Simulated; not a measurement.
# InP (F-43m) under uniaxial strain along [001], part 3 of 3

Wanted: the shifts of the zone-centre modes of InP (F-43m) with strain.

DFT LDA, scalar-relativistic, plane waves, PAW; PAW set soft_1.

So far, highest optical mode at the zone centre (no LO-TO term) (cm⁻¹): step 4 (modes at rest) 304; step 6 (strain 2 %) 303.

The database entry behind the starting cell differs from later determinations by our own check (0.1 to 0.3 % short, probably kX units), so it need not match the best structure at ambient conditions.

In doubt: the program warns that the response may not be converged on this k-mesh (step 8), which bears on the force constants and all frequencies.

### 8. Modes of this member: uniaxial strain of -2 % along [001]

The zone-centre modes follow for uniaxial strain of -2 % along [001], with the response to a field.

Contents of input.yaml:

```yaml
crystal:
  lattice:
    - [0.0, 2.9349055854, 2.8552208165]
    - [2.9349055854, 0.0, 2.8552208165]
    - [2.9349055854, 2.9349055854, 0.0]
  atoms:
    - { symbol: P, position: [0.75, 0.75, 0.75] }
    - { symbol: In, position: [0.0, 0.0, 0.0] }
kpoints:
  mp_grid: { grid: [20, 20, 20] }
hamiltonian:
  xc: lda
  pseudopotentials: { kind: paw, paw: { folder: soft_1 }, xc_functional: pbe }
scf:
  occupations: { method: fixed }
output:
  eigenvalues: true
phonons:
  method: dfpt
  dielectric: true
  rigid_motions: translations
```

Started as:

```
> dft run input.yaml --threads 4 --pin off --max-ram 10240MiB --backend cpu --events-out ev --progress --plain --runs-dir out
```

Numbers of over 12 decimals in the logs are rounded to 6 here.

The log of the run:

```text
[...]
Crystal: 2 atoms, lattice volume = 49.188 Å³
Basis set: ecut = 420 eV, 941 PW (Γ), exchange–correlation on 60×60×60 points (8 copies of the dense FFT grid, shifted against one another)
Bands: 13, of which v1, the nominal top of the filled ones, is band 9 counted from 1 (8 counted from 0)
Symmetry: 8 space group operations
k-points: 4004 of 8000 (irreducible under 1 space group operation, time reversal used)
[...]
optical modes at Γ + LO–TO along q̂ = [1.0000, 0.0000, 0.0000]:
      ω (cm⁻¹)  modes    IR ((D/Å)²/amu)
[...]
optical modes at Γ + LO–TO along q̂ = [0.0000, 1.0000, 0.0000]:
      ω (cm⁻¹)  modes    IR ((D/Å)²/amu)
[...]
306.80      1             5.8797
        340.75      1             5.8797
  optical modes at Γ + LO–TO along q̂ = [0.0000, 0.0000, 1.0000]:
      ω (cm⁻¹)  modes    IR ((D/Å)²/amu)
        306.80      2            11.7595
        334.75      1             5.3942
[key lines of the parts left out:]
SCF converged after 8 iterations
Free energy (F): -6183.601284 eV
Fermi energy:    7.155469 eV
```

The job ended after 9.6 min (4 threads of Arm Neoverse V2, shared host; peak memory 7.5 GiB; 37 min of CPU time).

Numbers from this step:

```yaml
sum_rule_residual_before_enforcement: 1.23e-4 eV/Å²
miss_of_the_charge_sum_rule: 5.91e-4 e
estimated_error_of_the_dielectric_tensor: 0.03404
estimated_error_of_the_born_charges: 0.01406 e
highest_optical_mode_at_the_zone_centre_no_lo_to_term: 306.8 cm⁻¹
lowest_optical_zone_centre_mode: 303.0 cm⁻¹
mean_high_frequency_dielectric_constant: 11.59
largest_born_charge_third_of_the_trace: -2.458 e
mean_static_dielectric_constant: 14.24
top_of_the_zone_centre_spectrum_with_the_field: 340.8 cm⁻¹
```

Without the LO-TO term. Patterns of degenerate modes are one choice out of their space. The modes at Γ (shares of kinetic energy by element, %):

| mode | frequency (cm⁻¹) | symmetry | P % | In % |
| --- | --- | --- | --- | --- |
| 1 | 0.0 | acoustic | 21 | 79 |
| 2 | 0.0 | acoustic | 21 | 79 |
| 3 | 0.0 | acoustic | 21 | 79 |
| 4 | 303.0 | B2 | 79 | 21 |
| 5 | 306.8 | E | 79 | 21 |
| 6 | 306.8 | E | 79 | 21 |

Transverse modes. Lines of the infrared spectrum (strongest = 100):

| position (cm⁻¹) | label | relative intensity |
| --- | --- | --- |
| 303 | B2 | 46 |
| 307 | E | 100 |

Without the LO-TO term the lowest optical mode is real, 303 cm⁻¹, and the highest lies at 306.8 cm⁻¹.

The log warns of the k mesh: “the force constants stand on the 20×20×20 k-mesh, whose period is 11.19 times the interband length at k = (0.0000, 0.0000, 0.0000), direct gap 0.517 eV, under 14: take them and everything formed from them as unconverged”. So the frequencies of this run count as unconverged too.

### 9. All members side by side

The members are set side by side, also those not shown above.

Stress is positive in compression; energies are extrapolated to zero smearing, and E0 is that at rest; the axis is the direction of the strain; the edges not held and the atoms are relaxed in each cell. State of the crystal along the series:

| strain (%) | stress along the axis (GPa) | free strain along [100] (%) | free strain along [010] (%) | E - E0 (meV/atom) | gap on mesh (eV) | ε∞ along the axis | ε∞ across the axis, mean | ε0 along the axis | ε0 across the axis, mean | largest Born charge in size, a third of the trace (e) | top mode with the field, highest of q along x, y and z (cm⁻¹) |
| --- | --- | --- | --- | --- | --- | --- | --- | --- | --- | --- | --- |
| -2 | 1.138 | 0.735 | 0.735 | 1.803 | 0.5169 | 11.56 | 11.6 | 14.11 | 14.31 | 2.458 | 340.8 |
| -1 | 0.5835 | 0.3635 | 0.3635 | 0.4558 | 0.5461 | 11.59 | 11.61 | 14.21 | 14.3 | 2.461 | 338.9 |
| 0 | -2.90e-4 | 0 | 0 | 0 | 0.575 | 11.64 | 11.64 | 14.33 | 14.33 | 2.464 | 336.8 |
| 1 | -0.6122 | -0.3552 | -0.3552 | 0.466 | 0.5366 | 11.72 | 11.71 | 14.48 | 14.39 | 2.469 | 337.5 |
| 2 | -1.25 | -0.703 | -0.703 | 1.882 | 0.4958 | 11.81 | 11.8 | 14.66 | 14.49 | 2.476 | 338.1 |

Without the LO-TO term; optical modes are counted from below at rest and tracked from member to member by their patterns, and modes that stay within 0.3 cm⁻¹ of each other stand once; labels, where given, are those at rest; the edges not held and the atoms are relaxed in each cell. Optical modes along the series:

| strain (%) | optical mode 1 T2, doublet (cm⁻¹) | optical mode 2 T2, singlet (cm⁻¹) |
| --- | --- | --- |
| -2 | 306.8 | 303 |
| -1 | 305.3 | 303.4 |
| 0 | 303.6 | 303.6 |
| 1 | 301.8 | 303.6 |
| 2 | 299.9 | 303.4 |

Value and slope at zero strain of a cubic (a lower polynomial where under five rows exist) through the rows within 2 % of rest. Slopes at rest:

| mode | frequency (cm⁻¹) | shift per percent of strain (cm⁻¹) | shift per GPa of compressive stress (cm⁻¹) |
| --- | --- | --- | --- |
| optical mode 1 T2, doublet | 303.6 | -1.73 | 2.9 |
| optical mode 2 T2, singlet | 303.6 | 0.09 | -0.15 |

### 10. What came out

| Property | Result |
| --- | --- |
| members | 5 |
| highest optical mode at the zone centre (no LO-TO term), at rest | 303.6 cm⁻¹ |
| Young’s modulus along [001] | 59.8 GPa |
| optical mode 1 T2, doublet, shift per percent | -1.73 cm⁻¹ |
| optical mode 2 T2, singlet, shift per percent | 0.09 cm⁻¹ |

What this shows: The stress changes by 0.60 GPa for each percent, a Young’s modulus of 60 GPa along [001]. For each percent the free edge responds with -0.36 %. The strain lowers the symmetry: the level at 303.6 cm⁻¹ splits, into 306.8 and 303.0 cm⁻¹ at -2 %. Within 2 % of rest optical mode 2 T2, singlet bends away from a straight line, so a single slope holds only near rest. The fastest shift in the table of slopes is -1.7 cm⁻¹ for each percent (optical mode 1 T2, doublet), or 2.9 cm⁻¹ for each GPa of compressive stress. For small strain, the measured shift of a line that Raman or infrared light can see, divided by its slope, estimates the stress, if the state of stress is of this kind. For infrared-active modes these slopes hold for the transverse lines; longitudinal ones carry the field and shift otherwise. 4 further members of the series met a limit of time or did not converge and are missing. With the field response the log warns that the k mesh is coarse for the force constants too, so the frequencies are to be taken as unconverged. These are harmonic frequencies at zero temperature: anharmonic shifts, linewidths and thermal expansion are left out. The PAW files were made for PBE; the program adapts parts of them to the functional of the run, but their partial waves stay those of PBE, an approximation that was not tested in this session. Only the zone centre was solved, so an instability at another wavevector cannot show here.

[Logs are printed without paths, hosts, clocks, repeated set-up lines and the standing remarks that a program may print on its own settings, such as how far it seeks lower states.]

[Hosts, paths, dates, database ids (printed as entryN), source tags and the programs' standing remarks are cut or masked in the printed files.]
